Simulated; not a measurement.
# Polarisability and absorbance of two-dimensional PbO (model structure), part 2 of 2

Aim: how much light one layer of PbO (model structure) absorbs, and at which energies. The cell was made here by substitution or stacking, whether or not such a phase is known.

DFT, PBE, plane-wave PAW, default files, scalar-relativistic, independent-particle optical response without local fields.

So far: Set-up; Relaxation.

### 3. Ground state and bands

The self-consistent density comes first; it also tells whether there is a gap, which decides the occupations and the need for a Drude term.

This step: DFT, PBE, plane-wave PAW, default files, scalar-relativistic, ground state.

The cell differs from the one that the last finished run ended in (c 29.225 → 17.740 Å).

File input.yaml:

```yaml
crystal:
  lattice:
    - [3.7537475573, 0.0, 0.0]
    - [0.0, 3.5824368916, 0.0]
    - [0.0, 0.0, 17.74]
  atoms:
    - { symbol: Pb, position: [-0.0516505991, 0.0, 0.5770873861] }
    - { symbol: Pb, position: [0.4483494009, 0.5, 0.4229126139] }
    - { symbol: O, position: [0.3279375991, 0.5, 0.5469033318] }
    - { symbol: O, position: [0.8279375991, 0.0, 0.4530966682] }
kpoints:
  mp_grid: { grid: [7, 8, 1] }
  band_path:
    path:
      - [0.0, 0.0, 0.0]
      - [-0.5, 0.0, 0.0]
      - [-0.5, -0.5, 0.0]
      - [0.0, -0.5, 0.0]
      - [0.0, 0.0, 0.0]
      - [-0.5, -0.5, 0.0]
    npoints: 12
scf:
  occupations: { method: fermi_dirac, width: 0.05 }
  n_extra_bands: 8
hamiltonian:
  xc: pbe
  pseudopotentials: { kind: paw }
output:
  forces: true
  stress: true
  populations: true
  write_bands: true
  write_density: true
  write_potential: true
  elf: true
  volumetric_format: npy
```

Launch:

```bash
$ dft run input.yaml --threads 4 --pin off --max-ram 8192MiB --backend cpu --events-out ev --progress --plain --runs-dir out
```

Numbers of over 12 decimals in the logs are rounded to 6 here.

The log of the run:

```text
[...]
Crystal: 4 atoms, lattice volume = 238.560 Å³
Basis set: ecut = 420 eV, 4649 PW (Γ), exchange–correlation on 54×48×240 points (8 copies of the dense FFT grid, shifted against one another)
Bands: 28, of which v1, the nominal top of the filled ones, is band 20 counted from 1 (19 counted from 0)
Symmetry: 4 space group operations
[...]
k-points: 20 of 56 (time reversal used)
[...]
SCF iter   1: F=—  HF=-24946.941965 eV  |F-HF|=—  |Δ(HF+E_count)|=         —  Δρ=1.02e-3  dr2=2.31e-3  ethr=1.77e-3  ⟨swp⟩=7.0  Hψ=3094  notcnv=0  defer=6
[...]
SCF iter   6: F=-24946.945781 eV  HF=-24946.945781 eV  |F-HF|=1.03e-7  |Δ(HF+E_count)|=   4.85e-7  Δρ=4.53e-6  dr2=4.38e-8  ethr=2.50e-10  ⟨swp⟩=15.2  Hψ=5044  notcnv=0
SCF 1 converged in 6 iterations: F = -24946.945781 eV  dr2 = 4.38e-8
[...]
NSCF: frozen V_eff on 61 k-points
SCF converged after 6 iterations
Free energy (F): -24946.945781 eV
[...]
Internal energy: -24946.945781 eV  (E = F + TS)
E sigma→0 (E₀):  -24946.945781 eV
Fermi energy:    0.644273 eV
[...]
--- Forces (eV/Å), atoms counted from 1 ---
  atom   1  Pb    -0.00041353     0.00000000     0.00030988
  atom   2  Pb    -0.00041353     0.00000000    -0.00030988
  atom   3  O      0.00041900    -0.00000000    -0.00097389
  atom   4  O      0.00041900    -0.00000000     0.00097389
  max |Σ_I F_I| component: 1.09e-5 eV/Å
--- Stress (GPa, compression-positive) ---
       -0.011028      -0.000000       0.000000
       -0.000000       0.003142      -0.000000
        0.000000      -0.000000      -0.001030
  P = ⅓ Tr σ = -0.0030 GPa (-0.030 kbar)
--- Band table (eV; the first three rows and the last of 20) ---
  k-point 0: bands = [... 16 lower, -2.7815, -1.8161, -1.5662, -0.6181, 2.6160, 2.8652, 4.3145, 4.8685, ... 4 higher]
  k-point 1: bands = [... 16 lower, -2.6825, -1.6369, -1.5472, -0.6699, 2.7999, 3.0126, 4.4487, 5.0469, ... 4 higher]
  k-point 2: bands = [... 16 lower, -2.4015, -1.5492, -1.2112, -0.8255, 3.1466, 3.2705, 4.0104, 4.7396, ... 4 higher]
  k-point 19: bands = [... 16 lower, -2.8788, -2.8788, -1.3379, -1.3379, 3.8454, 3.8454, 4.3253, 4.3253, ... 4 higher]
--- Löwdin populations: 4 sites ---
  site symbol       q [e]
     0     Pb     13.1554
     1     Pb     13.1554
     2      O      6.7682
     3      O      6.7682
  spilling = 0.003819 (of n_electrons = 40.000000)
```

The job ended after 5.5 s (4 threads of AMD EPYC 7R43, shared host; peak memory 0.74 GiB).

Reading the cycles: dr2 is the Hartree energy of the density residual (eV), the measure of convergence; HF is the Harris–Foulkes estimate of the energy, which meets the free energy F at convergence.

Read-outs, printed or worked out from the files:

- free energy: -24946.9458 eV
- Fermi energy: 0.6443 eV
- gap by band count: 2.503 eV
- electrons: 40
- symmetry operations: 4
- gap on the k-mesh: 2.503 eV
- gap on the path: 2.501 eV
- least direct gap on the path: 2.585 eV

There is a gap, 2.50 eV on the path, so no carriers' term is needed.

The electronic bands at the labelled points (eV, zero at the Fermi level; v1 is the highest filled band, c1 the lowest empty one):

| point | v4 | v3 | v2 | v1 | c1 | c2 | c3 | c4 |
| --- | --- | --- | --- | --- | --- | --- | --- | --- |
| Γ | -3.43 | -2.46 | -2.21 | -1.26 | 1.97 | 2.22 | 3.67 | 4.22 |
| halfway | -3.15 | -2.39 | -1.57 | -1.55 | 2.28 | 2.50 | 3.23 | 3.54 |
| X | -2.59 | -2.59 | -1.54 | -1.54 | 1.33 | 1.33 | 4.13 | 4.13 |
| halfway | -2.73 | -2.73 | -1.74 | -1.74 | 2.29 | 2.29 | 3.96 | 3.96 |
| S | -3.65 | -3.65 | -1.99 | -1.99 | 3.40 | 3.40 | 3.58 | 3.58 |
| halfway | -2.77 | -2.77 | -1.81 | -1.81 | 2.26 | 2.26 | 3.98 | 3.98 |
| Y | -2.40 | -2.40 | -1.57 | -1.57 | 1.48 | 1.48 | 4.43 | 4.43 |
| halfway | -3.05 | -2.19 | -1.85 | -1.47 | 2.50 | 2.63 | 3.37 | 4.09 |
| Γ | -3.43 | -2.46 | -2.21 | -1.26 | 1.97 | 2.22 | 3.67 | 4.22 |
| halfway | -2.91 | -2.30 | -1.90 | -1.45 | 2.48 | 3.38 | 3.50 | 4.18 |
| S | -3.65 | -3.65 | -1.99 | -1.99 | 3.40 | 3.40 | 3.58 | 3.58 |

Valence density in the ca plane at fractional y = 0.000, with atoms of Pb and O within 0.2 Å of it. It is the smooth field of the valence electrons, not physical close to the nuclei.

Values in units of 1e0 e/Å³, 5 rows by 16 columns, each cell a mean:
```
0.0 0.0 0.0 0.0 0.0 0.0 0.8 4.2 1.5 5.2 0.4 0.0 0.0 0.0 0.0 0.0
0.0 0.0 0.0 0.0 0.0 0.0 0.4 1.9 0.3 0.7 0.1 0.0 0.0 0.0 0.0 0.0
0.0 0.0 0.0 0.0 0.0 0.0 0.1 0.1 0.1 0.1 0.0 0.0 0.0 0.0 0.0 0.0
0.0 0.0 0.0 0.0 0.0 0.0 0.0 0.1 0.1 0.3 0.1 0.0 0.0 0.0 0.0 0.0
0.0 0.0 0.0 0.0 0.0 0.0 0.1 0.5 1.0 3.7 0.3 0.0 0.0 0.0 0.0 0.0
```
Atoms in or near the plane, at fractional coordinates: Pb at (0.58, 0.95), O at (0.45, 0.83).

ELF in the ca plane at fractional y = 0.000, with atoms of Pb and O within 0.2 Å of it. It is the smooth field of the valence electrons, not physical close to the nuclei.

Ten even steps from '0' (0.00) to '9' (0.80), each cell a mean:
```
00000000000000002699894310046898520000000000
00000000000000001697595332357897310000000000
00000000000000001389995245567864100000000000
00000000000000000146752123444320000000000000
00000000000000000012210000100000000000000000
00000000000000000000000001110000000000000000
00000000000000000000000123444421000000000000
00000000000000000024421344456764100000000000
00000000000000000379972320157897410000000000
```
Atoms in or near the plane, at fractional coordinates: Pb at (0.58, 0.95), O at (0.45, 0.83).

### 4. Spectrum

The spectrum is a sum over vertical transitions between filled and empty bands at the fixed density, so many empty bands are needed.

This step: DFT, PBE, plane-wave PAW, default files, scalar-relativistic, independent-particle optical response without local fields.

input.yaml, the sections that differ from step 3:

```yaml
kpoints:
  mp_grid: { grid: [7, 8, 1] }
scf:
  occupations: { method: fixed }
output:
  optics:
    e_range: [0, 12]
    de: 0.05
    sigma: 0.1
    nscf_kmesh: { grid: [12, 14, 1] }
    bands: { spectra_wanted_up_to: 12 }
# crystal, hamiltonian: as in step 3
```

The log of the run:

```text
[...]
Crystal: 4 atoms, lattice volume = 238.560 Å³
Basis set: ecut = 420 eV, 4649 PW (Γ)
Bands: 24, of which v1, the nominal top of the filled ones, is band 20 counted from 1 (19 counted from 0)
Symmetry: 4 space group operations
[...]
k-points: 20 of 56 (time reversal used)
[...]
SCF iter   1: F=—  HF=-24946.942097 eV  |F-HF|=—  |Δ(HF+E_count)|=         —  Δρ=1.02e-3  dr2=2.33e-3  ethr=1.77e-3  ⟨swp⟩=5.0  Hψ=2147  notcnv=0  defer=34
[...]
SCF iter   9: F=-24946.945761 eV  HF=-24946.945761 eV  |F-HF|=1.09e-11  |Δ(HF+E_count)|=  6.55e-11  Δρ=3.74e-8  dr2=3.63e-12  ethr=1.00e-12  ⟨swp⟩=8.1  Hψ=2236  notcnv=0
SCF 1 converged in 9 iterations: F = -24946.945761 eV  dr2 = 3.63e-12
[...]
output.optics: what the bands over the 58 summed would add to eps1, eps2 and the energy-loss function is held between a lower and an upper bound (10 Lanczos steps). eps1, eps2 and their loss function (loss_summed_bands) are given on every row as the summed bands alone make them. Along an axis, on a row where the two bounds hold the loss function to about 1 % of the greater of itself and 0.5 % of |1/eps|, its cell (loss_completed) is given, with the completed eps1 and eps2 that it is formed of (a cell that is left empty reads nan in the table and null in the record). The two bounds hold it so along every axis on all 241 rows up to 12.000 eV. [rest of the remark cut]
SCF converged after 9 iterations
Free energy (F): -24946.945761 eV
[...]
Internal energy: -24946.945761 eV  (E = F + TS)
E sigma→0 (E₀):  -24946.945761 eV
Fermi energy:    -0.618271 eV
[...]
--- Band table (eV; the first three rows and the last of 20) ---
  k-point 0: bands = [... 16 lower, -2.7818, -1.8164, -1.5665, -0.6183, 2.6161, 2.8657, 4.3160, 4.8749]
  k-point 1: bands = [... 16 lower, -2.6827, -1.6372, -1.5474, -0.6701, 2.8001, 3.0131, 4.4505, 5.0532]
  k-point 2: bands = [... 16 lower, -2.4017, -1.5494, -1.2114, -0.8258, 3.1466, 3.2706, 4.0112, 4.7396]
  k-point 19: bands = [... 16 lower, -2.8790, -2.8790, -1.3381, -1.3381, 3.8451, 3.8451, 4.3250, 4.3250]
```

The job ended after 46 s (4 threads; peak memory 1.6 GiB).

Numbers from this step:

```
static polarisability along x                         : 2.856 Å
onset (0.5 % absorbance, or the direct gap if higher) : 2.585 eV
strongest absorbance peak                             : 3.719 eV
peak absorbance                                       : 14.73 %
least direct gap on the mesh                          : 2.585 eV
bands summed                                          : 58
spectra valid up to                                   : 17.50 eV
program's estimate of the k-sum error in Im epsilon   : 0.1 %
electrons in the f-sum                                : 18.36
```

The absorbance of the free sheet has structure finer than the step of the table below, so its rows give means over 0.5 eV, whole bins alone (the curve runs from 0 to 12 eV). Peaks (eV: height): E ∥ x 3.70: 14.6, 4.60: 9.07, 5.65: 14.1, 7.20: 12.0, 10.05: 9.34; E ∥ y 3.70: 16.5, 5.65: 16.0, 6.80: 13.6, 7.65: 11.4, 10.10: 9.27.

The absorbance of the free sheet by photon energy; means over each step:

| photon energy (eV) | E ∥ x (%) | E ∥ y (%) |
| --- | --- | --- |
| 2.0 | 0 | 0 |
| 2.5 | 1.63 | 0.157 |
| 3.0 | 4.96 | 5.82 |
| 3.5 | 9.30 | 11.1 |
| 4.0 | 10.0 | 11.9 |
| 4.5 | 7.99 | 10.1 |
| 5.0 | 6.64 | 7.67 |
| 5.5 | 11.2 | 11.8 |
| 6.0 | 7.61 | 7.67 |
| 6.5 | 9.11 | 10.5 |
| 7.0 | 10.6 | 11.9 |
| 7.5 | 10.8 | 10.2 |
| 8.0 | 6.67 | 10.0 |
| 8.5 | 6.34 | 8.22 |
| 9.0 | 5.38 | 3.96 |
| 9.5 | 6.41 | 5.39 |
| 10.0 | 8.00 | 8.09 |
| 10.5 | 6.64 | 6.45 |
| 11.0 | 4.36 | 4.78 |
| 11.5 | 4.81 | 3.95 |

The Im polarisability per area has structure finer than the step of the table below, so its rows give means over 0.25 eV, whole bins alone (the curve runs from 0 to 12 eV). Peaks (eV: height): E ∥ x 3.700: 7.33, 5.650: 4.61, 7.200: 3.00; E ∥ y 3.700: 8.48, 5.650: 5.34, 6.800: 3.66, 10.100: 1.59.

Im polarisability per area against photon energy; means over each step:

| photon energy (eV) | E ∥ x (Å) | E ∥ y (Å) |
| --- | --- | --- |
| 2.00 | 0 | 0 |
| 2.25 | 9.9e-4 | 1.1e-5 |
| 2.50 | 0.696 | 0.0229 |
| 2.75 | 2.70 | 1.08 |
| 3.00 | 2.68 | 3.61 |
| 3.25 | 2.96 | 3.98 |
| 3.50 | 4.25 | 5.23 |
| 3.75 | 6.54 | 7.64 |
| 4.00 | 4.37 | 5.16 |
| 4.25 | 2.83 | 3.91 |
| 4.50 | 3.15 | 4.04 |
| 4.75 | 2.86 | 3.60 |
| 5.00 | 2.09 | 2.46 |
| 5.25 | 2.48 | 2.54 |
| 5.50 | 3.60 | 3.80 |
| 5.75 | 4.08 | 4.23 |
| 6.00 | 1.90 | 1.69 |
| 6.25 | 1.79 | 2.18 |
| 6.50 | 2.56 | 2.86 |
| 6.75 | 2.51 | 3.48 |
| 7.00 | 2.57 | 3.17 |
| 7.25 | 2.79 | 2.19 |
| 7.50 | 2.68 | 2.43 |
| 7.75 | 1.90 | 2.47 |
| 8.00 | 1.36 | 2.19 |
| 8.25 | 1.24 | 1.89 |
| 8.50 | 1.23 | 1.61 |
| 8.75 | 1.27 | 1.36 |
| 9.00 | 0.885 | 0.662 |
| 9.25 | 1.08 | 0.618 |
| 9.50 | 1.13 | 0.948 |
| 9.75 | 1.18 | 1.24 |
| 10.00 | 1.47 | 1.41 |
| 10.25 | 1.24 | 1.31 |
| 10.50 | 1.06 | 1.03 |
| 10.75 | 0.950 | 0.898 |
| 11.00 | 0.593 | 0.714 |
| 11.25 | 0.582 | 0.524 |
| 11.50 | 0.722 | 0.587 |
| 11.75 | 0.716 | 0.552 |

The Re polarisability per area by photon energy:

| photon energy (eV) | E ∥ x (Å) | E ∥ y (Å) |
| --- | --- | --- |
| 0.0 | 2.86 | 3.10 |
| 0.5 | 2.89 | 3.14 |
| 1.0 | 3.01 | 3.26 |
| 1.5 | 3.26 | 3.51 |
| 2.0 | 3.76 | 3.98 |
| 2.5 | 5.79 | 5.13 |
| 3.0 | 4.25 | 6.02 |
| 3.5 | 5.02 | 5.66 |
| 4.0 | 0.0981 | 0.231 |
| 4.5 | 1.17 | 0.931 |
| 5.0 | 0.762 | 0.104 |
| 5.5 | 1.60 | 1.89 |
| 6.0 | -1.19 | -0.536 |
| 6.5 | 0.211 | 0.723 |
| 7.0 | 0.205 | -1.02 |
| 7.5 | -0.737 | -0.383 |
| 8.0 | -0.887 | -1.11 |
| 8.5 | -0.483 | -1.09 |
| 9.0 | -0.445 | -1.09 |
| 9.5 | -0.254 | -0.254 |
| 10.0 | -0.208 | -0.336 |
| 10.5 | -0.600 | -0.859 |
| 11.0 | -0.657 | -0.894 |
| 11.5 | -0.272 | -0.456 |
| 12.0 | -0.205 | -0.332 |

### 5. Static response with local fields

A static field by perturbation theory: the induced potential is included, and the Born charges come with it.

This step: DFT, PBE, plane-wave PAW, default files, scalar-relativistic, static field response by perturbation theory with local fields.

input.yaml, the sections that differ from step 4:

```yaml
crystal:
  lattice:
    - [3.7537475573, 0.0, 0.0]
    - [0.0, 3.5824368916, 0.0]
    - [0.0, 0.0, 17.74]
  atoms:
    - { symbol: Pb, position: [-0.0516505991, 0.0, 0.5770873861] }
    - { symbol: Pb, position: [0.4483494009, 0.5, 0.4229126139] }
    - { symbol: O, position: [0.3279375991, 0.5, 0.5469033318] }
    - { symbol: O, position: [0.8279375991, 0.0, 0.4530966682] }
  periodic: [true, true, false]
dielectric: {}
# kpoints, scf, hamiltonian: as in step 4
# output: removed
```

The log of the run:

```text
[...]
Warning: crystal.symmetry: narrowed to the stabiliser of the run's FFT grids — unitary ops 4 → 2. A dielectric: run reduces its k-points by its symmetry operations and, unless it solves one direction alone, fills in the field directions that it does not solve by them, which is exact only for operations that map its FFT grids onto themselves: under any other, a row that it fills in would bear another direction's share of the grids' error, or an atom's Born charges a like atom's. Excluded: 2 operations. The run can therefore solve more perturbations, solve them on more k-points, or both, and cost more. [rest of the remark cut]
[...]
Crystal: 4 atoms, lattice volume = 393.612 Å³
Basis set: ecut = 420 eV, 7651 PW (Γ), exchange–correlation on 54×48×400 points (8 copies of the dense FFT grid, shifted against one another)
Bands: 24, of which v1, the nominal top of the filled ones, is band 20 counted from 1 (19 counted from 0)
Symmetry: 4 space group operations
k-points: 29 of 56 (irreducible under 1 space group operation, time reversal used)
[...]
SCF iter   1: F=—  HF=-24946.942338 eV  |F-HF|=—  |Δ(HF+E_count)|=         —  Δρ=7.86e-4  dr2=2.27e-3  ethr=1.77e-3  ⟨swp⟩=6.8  Hψ=3603  notcnv=0  defer=54
[...]
SCF iter   9: F=-24946.945775 eV  HF=-24946.945775 eV  |F-HF|=1.46e-11  |Δ(HF+E_count)|=  5.93e-10  Δρ=6.47e-8  dr2=1.13e-11  ethr=1.00e-12  ⟨swp⟩=13.1  Hψ=3511  notcnv=0
SCF 1 converged in 9 iterations: F = -24946.945775 eV  dr2 = 1.13e-11
[...]
DFPT response loops at Γ: preconditioner auto → none (the input reference at scf.mixing.eps_inf says where Resta's filter doesn't serve); β = 0.50; Broyden in place of MSR1
── the response to a field inside a basis, on 8×8×1 k-points: an SCF that follows is theirs, and a resumed run solves both again ──
Bands: 21, of which v1, the nominal top of the filled ones, is band 20 counted from 1 (19 counted from 0)
k-points: 16 of 64 (irreducible under 2 space group operations, time reversal used)
[...]
Eigensolver: Dense (16 Hₖ)
SCF iter   1: F=—  HF=-24946.937878 eV  |F-HF|=—  |Δ(HF+E_count)|=         —  Δρ=1.21e-4  dr2=1.51e-5  ethr=1.00e-1
[...]
SCF iter   4: F=-24946.937881 eV  HF=-24946.937881 eV  |F-HF|=2.42e-8  |Δ(HF+E_count)|=   5.42e-8  Δρ=3.88e-6  dr2=2.66e-8  ethr=8.66e-9
SCF 1 converged in 4 iterations: F = -24946.937881 eV  dr2 = 2.66e-8
[...]
SCF converged after 9 iterations
Free energy (F): -24946.945775 eV
[...]
Internal energy: -24946.945775 eV  (E = F + TS)
E sigma→0 (E₀):  -24946.945775 eV
Fermi energy:    -4.801478 eV
[...]
--- Band table (eV; the first three rows and the last of 29) ---
  k-point 0: bands = [... 16 lower, -6.9649, -5.9995, -5.7497, -4.8015, -1.5717 (-1.5717°), -1.3102 (-1.3103°), 0.2260, 0.2627]
  k-point 1: bands = [... 16 lower, -6.8659, -5.8204, -5.7307, -4.8533, -1.3877 (-1.3878°), -1.1637 (-1.1637°), 0.3945, 0.4080]
  k-point 2: bands = [... 16 lower, -6.5850, -5.7326, -5.3946, -5.0089, -1.0357 (-1.0357°), -0.9164 (-0.9165°), -0.1574, 0.5489]
  k-point 28: bands = [... 16 lower, -6.3240, -6.0518, -5.0807, -4.9885, -1.8669, -1.7291, 0.3980, 0.4508]
  ° read free of the cell's end (the report's vacuum.weakly_bound_levels)
--- Dielectric response (ions clamped): 3 representative field directions + reference, inside a basis on a mesh of 64 k-points (Σ response iterations 21) ---
  ε∞ (high-frequency dielectric tensor):
        2.109089    -0.000000    -0.000000
       -0.000000     2.236272    -0.000000
       -0.000000    -0.000000     1.178840
  α∞ (the layer's polarisability for a field applied outside it; Å, Gaussian; ε∞ is over the cell's 29.270 Å):
        2.583337    -0.000000    -0.000000
       -0.000000     2.879576    -0.000000
       -0.000000    -0.000000     0.416562
  Born effective charges Z* (e; rows j = field, columns β = displacement):
    site 0:
         2.76351   -0.00000    0.34029
        -0.00000    3.27770   -0.00000
        -0.03071   -0.00000    0.36586
    site 1:
         2.76351   -0.00000   -0.34029
        -0.00000    3.27770   -0.00000
         0.03071   -0.00000    0.36586
    site 2:
        -2.76351    0.00000    0.71464
         0.00000   -3.27770    0.00000
         0.09642    0.00000   -0.36586
    site 3:
        -2.76351    0.00000   -0.71464
         0.00000   -3.27770    0.00000
        -0.09642    0.00000   -0.36586
  Z* charge neutrality: 3.628e-3 e pre-enforcement
  solved inside a basis spanned on kpoints, on 8×8×1 k-points, its susceptibility summed on 10×12×1: ε∞ is read to err by 7.2e-3, Z* by 2.3e-2 e (field_mesh: kpoints solves on kpoints); Z* is corrected for what the basis lacks
```

It took 48 s on 4 threads; peak memory 2 GiB.

This step gave:

```
static polarisability along x : 2.583 Å
```

Polarisability per area with local fields (Å):

```
2.58 0.00 0.00
0.00 2.88 0.00
0.00 0.00 0.42
```

Diagonal elements. Born, by row:

| atom | Z*xx (e) | Z*yy (e) | Z*zz (e) |
| --- | --- | --- | --- |
| Pb1 | 2.764 | 3.278 | 0.366 |
| Pb2 | 2.764 | 3.278 | 0.366 |
| O3 | -2.764 | -3.278 | -0.366 |
| O4 | -2.764 | -3.278 | -0.366 |

The principal values of the polarisability per area with local fields are 0.42, 2.58 and 2.88 Å.

### 6. Results

| Quantity | Value |
| --- | --- |
| gap on the path | 2.50 eV |
| least direct gap on the path | 2.58 eV |
| static polarisability along x | 2.86 Å |
| onset (0.5 % absorbance, or the direct gap if higher) | 2.58 eV |
| strongest absorbance peak | 3.72 eV |
| peak absorbance | 14.7 % |
| static polarisability along x (static response with local fields) | 2.58 Å |

In words: At this level (PBE, independent particles) the PbO sheet has a static in-plane polarisability of 2.86 Å (2.58 Å with local fields) and absorbs 0.0 % of green light at normal incidence (E ∥ x). The gap is indirect (2.50 eV), so absorption without phonons can begin only at the direct gap of 2.58 eV. Lines 0.1 eV wide carry a tail of absorption under the direct gap, past the threshold already at 2.49 eV. In the base run the highest peak of the absorbance is 14.7 % of normally incident light, at 3.72 eV (E ∥ x, up to 12 eV). With local fields and the functional's kernel the static response is 2.58 against 2.86 for independent particles (-10 %). In the base spectrum excitons and phonon-assisted transitions are missing, and so are local fields; PBE gaps are as a rule too small, which pulls the onset down and the polarisability up, while the missing spin-orbit coupling works the other way with such heavy atoms. In the base run ε includes the program's bounded estimate of what the bands above those summed add. Spin-orbit coupling is left out although heavy atoms are present. In the base run the cell is 17.7 Å high, and the in-plane polarisability is (ε − 1) times that height over 4π; a run in another cell uses its own height.

[Logs are printed without paths, hosts, clocks, repeated set-up lines and the standing remarks that a program may print on its own settings, such as how far it seeks lower states.]

[Hosts, paths, dates, database ids (printed as entryN), source tags and the programs' standing remarks are cut or masked in the printed files.]
